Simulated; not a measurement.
## B_Mg (0) in a 60-atom cell of MgB2C2 (Pnnm)

One charge state (0) of a antisite in MgB2C2 (Pnnm), run in a cell of 60 host atoms with 1 Mg taken out and 1 B put in.

Calculated with an electronic-structure code; plane-wave PAW DFT, PBEsol; relaxation and single points of a defect supercell.

**1. Starting point**

The cell holds 60 atoms: 11 Mg, 25 B and 24 C. Cell: a = 8.528 Å, b = 8.528 Å, c = 8.298 Å, α = 90.0°, β = 90.0°, γ = 65.6°. It derives from MgB2C2 (space group Pnnm). Nearest the centre at fractional (0.500, 0.500, 0.667): B44 at 0.00 Å, C35 at 2.33 Å, C34 at 2.33 Å, C55 at 2.33 Å, C54 at 2.33 Å, C57 at 2.39 Å, C60 at 2.39 Å, B52 at 2.42 Å.

As a file:

```xyz
60
Lattice="4.6171 7.1705 0.0000 -4.6171 7.1705 0.0000 0.0000 0.0000 8.2978" Properties=species:S:1:pos:R:3 pbc="T T T"
Mg   -2.3086    3.5853    1.3830
Mg    2.3086    3.5853    1.3830
Mg    0.0000    0.0000    0.0000
Mg    0.0000    7.1705    0.0000
B    -0.5350    5.2316    1.3830
B    -0.5350   12.4022    1.3830
B     0.5350    1.9389    1.3830
B     0.5350    9.1095    1.3830
B    -1.7736    8.8169    0.0000
B     2.8435    8.8169    0.0000
B    -2.8435    5.5242    0.0000
B     1.7736    5.5242    0.0000
C    -0.9958    1.5834    1.3830
C    -0.9958    8.7539    1.3830
C     0.9958    5.5872    1.3830
C     0.9958   12.7577    1.3830
C    -1.3127    5.1686    0.0000
C     3.3044    5.1686    0.0000
C    -3.3044    9.1724    0.0000
C     1.3127    9.1724    0.0000
Mg   -2.3086    3.5853    4.1489
Mg    2.3086    3.5853    4.1489
Mg    0.0000    0.0000    2.7659
Mg    0.0000    7.1705    2.7659
B    -0.5350    5.2316    4.1489
B    -0.5350   12.4022    4.1489
B     0.5350    1.9389    4.1489
B     0.5350    9.1095    4.1489
B    -1.7736    8.8169    2.7659
B     2.8435    8.8169    2.7659
B    -2.8435    5.5242    2.7659
B     1.7736    5.5242    2.7659
C    -0.9958    1.5834    4.1489
C    -0.9958    8.7539    4.1489
C     0.9958    5.5872    4.1489
C     0.9958   12.7577    4.1489
C    -1.3127    5.1686    2.7659
C     3.3044    5.1686    2.7659
C    -3.3044    9.1724    2.7659
C     1.3127    9.1724    2.7659
Mg   -2.3086    3.5853    6.9148
Mg    2.3086    3.5853    6.9148
Mg    0.0000    0.0000    5.5318
B     0.0000    7.1705    5.5318
B    -0.5350    5.2316    6.9148
B    -0.5350   12.4022    6.9148
B     0.5350    1.9389    6.9148
B     0.5350    9.1095    6.9148
B    -1.7736    8.8169    5.5318
B     2.8435    8.8169    5.5318
B    -2.8435    5.5242    5.5318
B     1.7736    5.5242    5.5318
C    -0.9958    1.5834    6.9148
C    -0.9958    8.7539    6.9148
C     0.9958    5.5872    6.9148
C     0.9958   12.7577    6.9148
C    -1.3127    5.1686    5.5318
C     3.3044    5.1686    5.5318
C    -3.3044    9.1724    5.5318
C     1.3127    9.1724    5.5318
```

Known beforehand: the electronic dielectric constant, (10.49, 6.47, 9.36), and the static one, (15.97, 10.30, 13.23), from a response run on this crystal (DFPT, PBEsol) at that run's own cell.

The cell's shortest repeat is 8.3 Å.

The total moment is held at 1 μB.

**2. Relaxing the atoms, PBEsol**

Random displacements of about 0.05 Å break the site symmetry at the start, so that the relaxation can reach a distorted minimum if there is one. Forces are taken at the zone centre alone. The electron count is odd, so at least one spin is unpaired; this run locks the moment at 1 μB.

q0_M1.relax_smeared/input.yaml

```yaml
crystal:
  lattice:
    - [4.61713647, 7.17054466, 0.0]
    - [-4.61713647, 7.17054466, 0.0]
    - [0.0, 0.0, 2.76592291]
  atoms:
    - { symbol: Mg, position: [0.0, 0.5, 0.5] }
    - { symbol: Mg, position: [0.5, 0.0, 0.5] }
    - { symbol: Mg, position: [0.0, 0.0, 0.0] }
    - { symbol: Mg, position: [0.5, 0.5, 0.0] }
    - { symbol: B, position: [0.30686821, 0.42273103, 0.5] }
    - { symbol: B, position: [0.80686821, 0.92273103, 0.5] }
    - { symbol: B, position: [0.19313179, 0.07726897, 0.5] }
    - { symbol: B, position: [0.69313179, 0.57726897, 0.5] }
    - { symbol: B, position: [0.42273103, 0.80686821, 0.0] }
    - { symbol: B, position: [0.92273103, 0.30686821, 0.0] }
    - { symbol: B, position: [0.07726897, 0.69313179, 0.0] }
    - { symbol: B, position: [0.57726897, 0.19313179, 0.0] }
    - { symbol: C, position: [0.002565, 0.21825059, 0.5] }
    - { symbol: C, position: [0.502565, 0.71825059, 0.5] }
    - { symbol: C, position: [0.497435, 0.28174941, 0.5] }
    - { symbol: C, position: [0.997435, 0.78174941, 0.5] }
    - { symbol: C, position: [0.21825059, 0.502565, 0.0] }
    - { symbol: C, position: [0.71825059, 0.002565, 0.0] }
    - { symbol: C, position: [0.28174941, 0.997435, 0.0] }
    - { symbol: C, position: [0.78174941, 0.497435, 0.0] }
  supercell: [1, 1, 3]
  defects: [{ substitution: { at: 43, symbol: B } }]
basis:
  ecutwfc: 420
  xc_grid: 2
hamiltonian:
  xc: pbesol
  pseudopotentials: { kind: paw, paw: { folder: soft_1 }, xc_functional: pbe }
kpoints:
  mp_grid: { grid: [1, 1, 1] }
magnetization:
  spin_polarized: true
  initial_magnetization: 1
  spin_locking: { lock_magnetization: hard }
scf:
  occupations: { method: fermi_dirac, width: 0.01 }
  max_iter: 60
output:
  forces: true
  charged_corrections:
    epsilon: [10.49, 6.47, 9.36]
    static_epsilon: [15.97, 10.3, 13.23]
relax:
  f_tol: 0.01
  max_steps: 80
  random_displacement: { amplitude: 0.05, seed: 3095 }
checkpoint:
  write: "../q0_M1.relax_smeared.run"
  compress: false
  write_wavefunctions: true
  write_every: 100000
```

Command:

```console
$ dft run input.yaml --threads 4 --pin off --max-ram 7536MiB --backend cpu --events-out ev --progress --plain --runs-dir out
```

Numbers of over 12 decimals in the logs are rounded to 6 here.

The log of the run:

```text
[... repeated set-up lines and file paths are left out, and long positions are rounded to six places ...]
Engine: dft, aarch64-unknown-linux-gnu
Pseudopotentials: kind: paw
Pseudopotential: Mg, paw, valence charge 10, recommended cutoff 420 eV (normal), soft_1/Mg.paw
Pseudopotential: B, paw, valence charge 3, recommended cutoff 420 eV (normal), soft_1/B.paw
Pseudopotential: C, paw, valence charge 4, recommended cutoff 420 eV (normal), soft_1/C.paw
Functional definition: PBEsol
  exchange = pbesol_x
  correlation = pbesol_c
Crystal: 60 atoms, lattice volume = 549.435 Å³
Basis set: ecut = 420 eV, 10723 PW (Γ), exchange–correlation on 120×120×120 points (8 copies of the dense FFT grid, shifted against one another)
Bands: 201, of which v1, the nominal top of the filled ones, is band 141 counted from 1 (140 counted from 0)
Symmetry: 1 space group operations
k-points: 1
Non-local potential: Mg, projectors of the file, l = 0: 3, l = 1: 2, l = 2: 1
Non-local potential: B, projectors of the file, l = 0: 2, l = 1: 2, l = 2: 1
Non-local potential: C, projectors of the file, l = 0: 2, l = 1: 2, l = 2: 1
PAW form: soft (Blöchl's): semilocal exchange-correlation on the pseudo side does not see the compensation charge
PAW frozen core: Mg, regenerated for the run's functional, and the local potential with it (the file was generated under x = pbe(κ = 0.804, μ = 0.219515), c = pbe(β = 0.066725))
PAW frozen core: B, regenerated for the run's functional, and the local potential with it (the file was generated under x = pbe(κ = 0.804, μ = 0.219515), c = pbe(β = 0.066725))
PAW frozen core: C, regenerated for the run's functional, and the local potential with it (the file was generated under x = pbe(κ = 0.804, μ = 0.219515), c = pbe(β = 0.066725))
PAW one-centre angular grid: Mg, 110 points (default); XC on 64 Gauss nodes
PAW one-centre angular grid: B, 110 points (default); XC on 64 Gauss nodes
PAW one-centre angular grid: C, 110 points (default); XC on 64 Gauss nodes
Initial density: superposition of atomic densities (chi_scale 0.1, normalization cell, long waves kept (reshape's long-wave potential 0.20 eV rms))
Starting moments: Σ|m| = 1 μB on 60 of 60 sites
Initial wavefunctions: pseudopotential atomic-orbital guess
Functional: x = pbesol(κ = 0.804, μ = 0.123457), c = pbesol(β = 0.046)
SCF iter   1: F=—  HF=-30801.700222 eV  |F-HF|=—  |Δ(HF+E_count)|=         —  Δρ=5.67e-2 (↑5.52e-2 ↓5.67e-2)  dr2=9.38e1  dr2_m=2.20e-2  M=1.000 μB ∫|m|=1.003 μB  β_m=0.30  ethr=3.10e-3  ⟨swp⟩=7.0  Hψ=1930  notcnv=0  defer=15
preconditioner: auto → Resta (q_TF=auto, 2.440 Å⁻¹)  ε∞=3.9  [insulator: Δε(μ)=0.540 eV  Ē_g=12.942 eV  σ=0.010 eV  W_gap=1.00  n_scr=148 (ndim 8)  ℏωp=22.0 eV  f_vac=0.000  D(μ)=0.00/eV (n_scr^D=0)  ε∞_Penn≈3.9]
spin=Collinear: Resta preconditioning applied to the charge; magnetization (m = ρ↑ − ρ↓) channel mixes plain (no charge-response kernel on spin).
SCF iter   2: F=—  HF=-30783.603369 eV  |F-HF|=—  |Δ(HF+E_count)|=    1.81e1  Δρ=3.62e-2 (↑3.54e-2 ↓3.62e-2)  dr2=3.49e1  dr2_m=3.04e-2  M=1.000 μB ∫|m|=1.013 μB  β_m=0.52  ethr=3.10e-3  ⟨swp⟩=2.0  Hψ=652  notcnv=0  defer=110
SCF iter   3: F=—  HF=-30772.210638 eV  |F-HF|=—  |Δ(HF+E_count)|=    1.14e1  Δρ=8.72e-3 (↑8.59e-3 ↓8.72e-3)  dr2=1.90e0  dr2_m=2.93e-3  M=1.000 μB ∫|m|=1.084 μB  β_m=0.66  ethr=3.10e-3  ⟨swp⟩=3.0  Hψ=596  notcnv=0  defer=107
SCF iter   4: F=—  HF=-30771.626427 eV  |F-HF|=—  |Δ(HF+E_count)|=   5.84e-1  Δρ=1.68e-3 (↑1.68e-3 ↓1.67e-3)  dr2=9.32e-2  dr2_m=2.46e-4  M=1.000 μB ∫|m|=1.112 μB  β_m=0.78  ethr=6.76e-4  ⟨swp⟩=2.0  Hψ=660  notcnv=0  defer=109
SCF iter   5: F=—  HF=-30771.627674 eV  |F-HF|=—  |Δ(HF+E_count)|=   1.25e-3  Δρ=6.73e-4 (↑6.59e-4 ↓6.73e-4)  dr2=1.70e-2  dr2_m=2.46e-5  M=1.000 μB ∫|m|=1.126 μB  β_m=0.83  ethr=3.32e-5  ⟨swp⟩=2.5  Hψ=451  notcnv=0  defer=109
SCF iter   6: F=—  HF=-30771.629223 eV  |F-HF|=—  |Δ(HF+E_count)|=   1.55e-3  Δρ=1.95e-4 (↑1.92e-4 ↓1.95e-4)  dr2=9.43e-4  dr2_m=5.76e-6  M=1.000 μB ∫|m|=1.134 μB  β_m=0.86  ethr=6.05e-6  ⟨swp⟩=2.5  Hψ=481  notcnv=0  defer=109
SCF iter   7: F=—  HF=-30771.629782 eV  |F-HF|=—  |Δ(HF+E_count)|=   5.60e-4  Δρ=7.17e-5 (↑6.89e-5 ↓7.17e-5)  dr2=1.19e-4  dr2_m=1.04e-6  M=1.000 μB ∫|m|=1.133 μB  β_m=0.90  ethr=3.35e-7  ⟨swp⟩=2.0  Hψ=589  notcnv=0  defer=109
SCF iter   8: F=—  HF=-30771.629828 eV  |F-HF|=—  |Δ(HF+E_count)|=   4.53e-5  Δρ=2.19e-5 (↑2.19e-5 ↓2.06e-5)  dr2=1.72e-5  dr2_m=9.73e-8  M=1.000 μB ∫|m|=1.133 μB  β_m=0.84  ethr=4.25e-8  ⟨swp⟩=2.0  Hψ=486  notcnv=0  defer=109
SCF iter   9: F=—  HF=-30771.629827 eV  |F-HF|=—  |Δ(HF+E_count)|=   1.17e-7  Δρ=6.61e-6 (↑6.55e-6 ↓6.61e-6)  dr2=1.28e-6  dr2_m=1.29e-8  M=1.000 μB ∫|m|=1.133 μB  β_m=0.81  ethr=8.90e-10  ⟨swp⟩=4.0  Hψ=1079  notcnv=0
SCF iter  10: F=-30771.629828 eV  HF=-30771.629828 eV  |F-HF|=3.37e-8  |Δ(HF+E_count)|=   1.48e-7  Δρ=2.11e-6 (↑1.91e-6 ↓2.11e-6)  dr2=8.65e-8  dr2_m=2.23e-9  M=1.000 μB ∫|m|=1.133 μB  ethr=4.55e-10  ⟨swp⟩=3.0  Hψ=823  notcnv=0
SCF 1 converged in 10 iterations: F = -30771.629828 eV  dr2 = 8.65e-8
  greatest PAW one-centre occupation: 1.000 electrons in one spin orbital (limit 2), on the Mg atom at site 20 (counted from 0), in its partial waves of l = 0
relax step   1: F+E_penalty+E_count = -30771.62982761 eV  Δ(F+E_penalty+E_count) = +0.000e0 eV  max|allowed force component| = 2.600e0 eV/Å  Δτ_max = 0.0000 Å  (10 SCF iters, dr2 threshold 2.50e-6 eV, accepted)
[... the SCF cycles and remarks between the steps are left out from here to the last step ...]
relax step   2: F+E_penalty+E_count = -30772.96587208 eV  Δ(F+E_penalty+E_count) = -1.336e0 eV  max|allowed force component| = 1.318e0 eV/Å  Δτ_max = 0.0930 Å  (5 SCF iters, dr2 threshold 1.00e-4 eV, accepted)
relax step   3: F+E_penalty+E_count = -30773.54916272 eV  Δ(F+E_penalty+E_count) = -5.833e-1 eV  max|allowed force component| = 1.284e0 eV/Å  Δτ_max = 0.2000 Å  (6 SCF iters, dr2 threshold 1.00e-4 eV, accepted)
relax step   4: F+E_penalty+E_count = -30773.91988517 eV  Δ(F+E_penalty+E_count) = -3.707e-1 eV  max|allowed force component| = 1.696e0 eV/Å  Δτ_max = 0.1953 Å  (6 SCF iters, dr2 threshold 1.00e-4 eV, accepted)
relax step   5: F+E_penalty+E_count = -30774.28521864 eV  Δ(F+E_penalty+E_count) = -3.653e-1 eV  max|allowed force component| = 1.297e0 eV/Å  Δτ_max = 0.1951 Å  (6 SCF iters, dr2 threshold 1.00e-4 eV, accepted)
relax step   6: F+E_penalty+E_count = -30774.55366220 eV  Δ(F+E_penalty+E_count) = -2.684e-1 eV  max|allowed force component| = 6.982e-1 eV/Å  Δτ_max = 0.1998 Å  (6 SCF iters, dr2 threshold 1.00e-4 eV, accepted)
relax step   7: F+E_penalty+E_count = -30774.67401321 eV  Δ(F+E_penalty+E_count) = -1.204e-1 eV  max|allowed force component| = 2.653e-1 eV/Å  Δτ_max = 0.2000 Å  (6 SCF iters, dr2 threshold 1.00e-4 eV, accepted)
relax step   8: F+E_penalty+E_count = -30774.67939733 eV  Δ(F+E_penalty+E_count) = -5.384e-3 eV  max|allowed force component| = 2.366e-1 eV/Å  Δτ_max = 0.0466 Å  (5 SCF iters, dr2 threshold 1.02e-5 eV, accepted)
relax step   9: F+E_penalty+E_count = -30774.69149555 eV  Δ(F+E_penalty+E_count) = -1.210e-2 eV  max|allowed force component| = 7.264e-2 eV/Å  Δτ_max = 0.0259 Å  (5 SCF iters, dr2 threshold 8.08e-6 eV, accepted)
relax step  10: F+E_penalty+E_count = -30774.69299926 eV  Δ(F+E_penalty+E_count) = -1.504e-3 eV  max|allowed force component| = 3.307e-2 eV/Å  Δτ_max = 0.0153 Å  (6 SCF iters, dr2 threshold 4.97e-7 eV, accepted)
relax step  11: F+E_penalty+E_count = -30774.69335159 eV  Δ(F+E_penalty+E_count) = -3.523e-4 eV  max|allowed force component| = 5.276e-3 eV/Å  Δτ_max = 0.0042 Å  (5 SCF iters, dr2 threshold 1.03e-7 eV, accepted)
iter 1 solved again at ethr=1.00e-11 eV; its pass at ethr=3.10e-3 eV (dr2=2.81e-8 eV) is discarded
SCF iter   1: F=—  HF=-30774.693352 eV  |F-HF|=—  |Δ(HF+E_count)|=         —  Δρ=9.84e-7 (↑9.84e-7 ↓9.61e-7)  dr2=2.82e-8  dr2_m=2.31e-10  M=1.000 μB ∫|m|=1.124 μB  β_m=0.30  ethr=1.00e-11  ⟨swp⟩=1.0  Hψ=1122  notcnv=0  defer=111
SCF iter   2: F=-30774.693352 eV  HF=-30774.693352 eV  |F-HF|=1.89e-10  |Δ(HF+E_count)|=  6.51e-10  Δρ=6.82e-7 (↑6.82e-7 ↓6.72e-7)  dr2=1.26e-8  dr2_m=1.49e-10  M=1.000 μB ∫|m|=1.124 μB  ethr=1.00e-11  ⟨swp⟩=2.0  Hψ=689  notcnv=0
SCF 12 converged in 2 iterations: F = -30774.693352 eV  dr2 = 1.26e-8
relax step  12: F+E_penalty+E_count = -30774.69335160 eV  Δ(F+E_penalty+E_count) = -7.145e-9 eV  max|allowed force component| = 5.288e-3 eV/Å  Δτ_max = 0.0000 Å  (2 SCF iters, accepted)
NSCF: frozen V_eff on 1 k-points
the band table was solved once a step of the walk had ended and its energy, with any forces and stress, was formed, with the checks that follow a solve (1839 applications of the Hamiltonian). They found nothing against the state; [...]
SCF converged after 2 iterations
Magnetization: 1.0000 μB (141.0000 up, 140.0000 down)
Absolute magnetization: 1.1260 μB (∫|ρ↑−ρ↓|, with the PAW one-centre terms)
Spin contamination: 0.0054 ħ² per cell (⟨S²⟩ above its minimum at these occupations)
Per-site moments (μB) at R_I (Å): [(-0.000116434, 0.957856), (-0.000167526, 0.952517), (0.00015582, 0.950062), [... 57 left out ...]
Free energy (F): -30774.693352 eV
Harris-Foulkes:  -30774.693352 eV  (|F-HF|=1.89e-10)
Internal energy: -30774.693352 eV  (E = F + TS)
E sigma→0 (E₀):  -30774.693352 eV
Fermi energy:    9.001568 (↑ 9.001908, ↓ 8.627757) eV
--- Per-component energies (eV) ---
  E_band       = -3385.956008
  E_kinetic    = 4138.845964
  E_local      = -22336.010871  (includes V_loc(G=0)·N_el)
  E_nonlocal   = 2909.621898
  E_hartree    = 7674.416445
  E_xc         = -2241.734287
  E_vxc        = -2746.002105  (∫ρ·V_xc dr)
  E_paw        = -7361.891715  (= ΣΔE_a)
  E_vpaw       = -701.244985  (= ΣTr[D̂ρ^β])
  E_aug_tail   = -0.000892  (compensation charges beyond the density's cutoff)
  E_ewald      = -13559.461562
  E_core_change = 1.521670  (= ΣΔE_core)
  E_smearing   = -0.000000  (= −TS)
  E_closure    = 0.000000  (closes the sum)
  Σ components = -30774.693352   (vs F -30774.693352, Δ=0.00e0)
--- Forces (eV/Å), atoms counted from 1 ---
  atom   1  Mg    -0.00137027     0.00043544     0.00022812
  atom   2  Mg    -0.00119748    -0.00112688     0.00036479
  [... 22 atoms left out ...]
  atom  25  B      0.00347389     0.00172181    -0.00067244
  [... 8 atoms left out ...]
  atom  34  C     -0.00153450    -0.00081110    -0.00144959
  atom  35  C     -0.00191787     0.00007970     0.00114842
  [... 8 atoms left out ...]
  atom  44  B     -0.00004768     0.00036507     0.00021179
  [... 4 atoms left out ...]
  atom  49  B     -0.00353692     0.00380476     0.00055391
  [... 2 atoms left out ...]
  atom  52  B      0.00367532    -0.00148811    -0.00099572
  [... 1 atom left out ...]
  atom  54  C     -0.00223566    -0.00192167     0.00188779
  atom  55  C     -0.00212172    -0.00077014    -0.00065645
  [... 1 atom left out ...]
  atom  57  C     -0.00161034     0.00016498     0.00024153
  [... 2 atoms left out ...]
  atom  60  C     -0.00180000    -0.00482421     0.00012369
  max |Σ_I F_I| component: 6.41e-5 eV/Å
--- Band table (eV) ---
  k-point 0 ↑: bands = ["-67.0076", "-66.9956", "-66.9943", "-66.9833", [... 193 left out ...] "16.6298", "16.7909", "16.9246", "16.9698"]
  k-point 0 ↓: bands = ["-67.0078", "-66.9961", "-66.9948", "-66.9835", [... 193 left out ...] "16.6387", "16.7979", "16.9429", "16.9859"]
--- Relaxed structure (12 steps of the walk, 12 accepted, 0 SCFs on fresh bases) ---
  F+E_penalty+E_count = -30774.69335160 eV   max|allowed force component| = 5.288e-3 eV/Å
  atoms:
    - { symbol: Mg, position: [-0.000435, 0.498265, 0.166302] }
    - { symbol: Mg, position: [0.500348, 0.002892, 0.166303] }
    [... 22 atoms left out ...]
    - { symbol: B, position: [0.297017, 0.424225, 0.496262] }
    [... 8 atoms left out ...]
    - { symbol: C, position: [0.509801, 0.720595, 0.499106] }
    - { symbol: C, position: [0.486956, 0.280956, 0.504300] }
    [... 8 atoms left out ...]
    - { symbol: B, position: [0.442832, 0.419835, 0.666308] }
    [... 4 atoms left out ...]
    - { symbol: B, position: [0.430384, 0.798779, 0.666308] }
    [... 2 atoms left out ...]
    - { symbol: B, position: [0.570984, 0.184900, 0.666313] }
    [... 1 atom left out ...]
    - { symbol: C, position: [0.509794, 0.720587, 0.833513] }
    - { symbol: C, position: [0.486961, 0.280961, 0.828318] }
    [... 1 atom left out ...]
    - { symbol: C, position: [0.222819, 0.506735, 0.666311] }
    [... 2 atoms left out ...]
    - { symbol: C, position: [0.789269, 0.498991, 0.666307] }
```

It took 54 s on 4 threads of Arm Neoverse V1, shared host; peak memory 0.96 GiB; 3.4 min of CPU time.

The steps of the relaxation:

```tsv
step	energy less that of the first step (eV)	largest force component (eV/Å)
1	0.0000	2.5997
2	-1.3360	1.3183
3	-1.9193	1.2842
4	-2.2901	1.6961
5	-2.6554	1.2972
6	-2.9238	0.6982
7	-3.0442	0.2653
8	-3.0496	0.2366
9	-3.0617	0.0726
10	-3.0632	0.0331
11	-3.0635	0.0053
12	-3.0635	0.0053
```

The atoms that moved most (Å, from the sites as typed, ahead of the random displacement, the mean shift of all atoms taken out):

```tsv
atom	dx	dy	dz	length
B44	0.105	-0.980	0.000	0.985
Mg24	-0.041	0.044	0.114	0.129
Mg4	-0.042	0.044	-0.114	0.129
B52	0.007	-0.099	0.000	0.099
C35	-0.046	-0.076	0.039	0.097
C55	-0.046	-0.076	-0.039	0.097
B6	-0.054	0.069	0.000	0.088
C38	-0.040	0.073	0.004	0.083
```

The largest force component ends at 0.0053 eV/Å, within the tolerance of 0.01 eV/Å. The energy fell by 3.06 eV, counted from the randomly displaced start.

Neighbours of B44 at the end:

```tsv
atom	distance (Å)
C57	1.709
C55	1.727
C35	1.727
B52	1.843
B25	1.871
B45	1.871
Mg24	2.846
Mg4	2.846
```

Among the atoms that came to bonding distance: B25–B44 1.87 Å (from 2.44); B45–B44 1.87 Å (from 2.44); B52–B44 1.84 Å (from 2.42).

[end of part 1 of 2]

[Logs are printed without paths, hosts, clocks, repeated set-up lines and the standing remarks that a program may print on its own settings, such as how far it seeks lower states.]

[Hosts, paths, dates, database ids (printed as entryN), source tags and the programs' standing remarks are cut or masked in the printed files.]

[A defect's name tells the site on which it was built; relaxed atoms can leave that site.]

[For some hosts the program warned that the k-mesh of the response run may be too coarse for force constants and the static dielectric constant; such warnings are not shown here.]
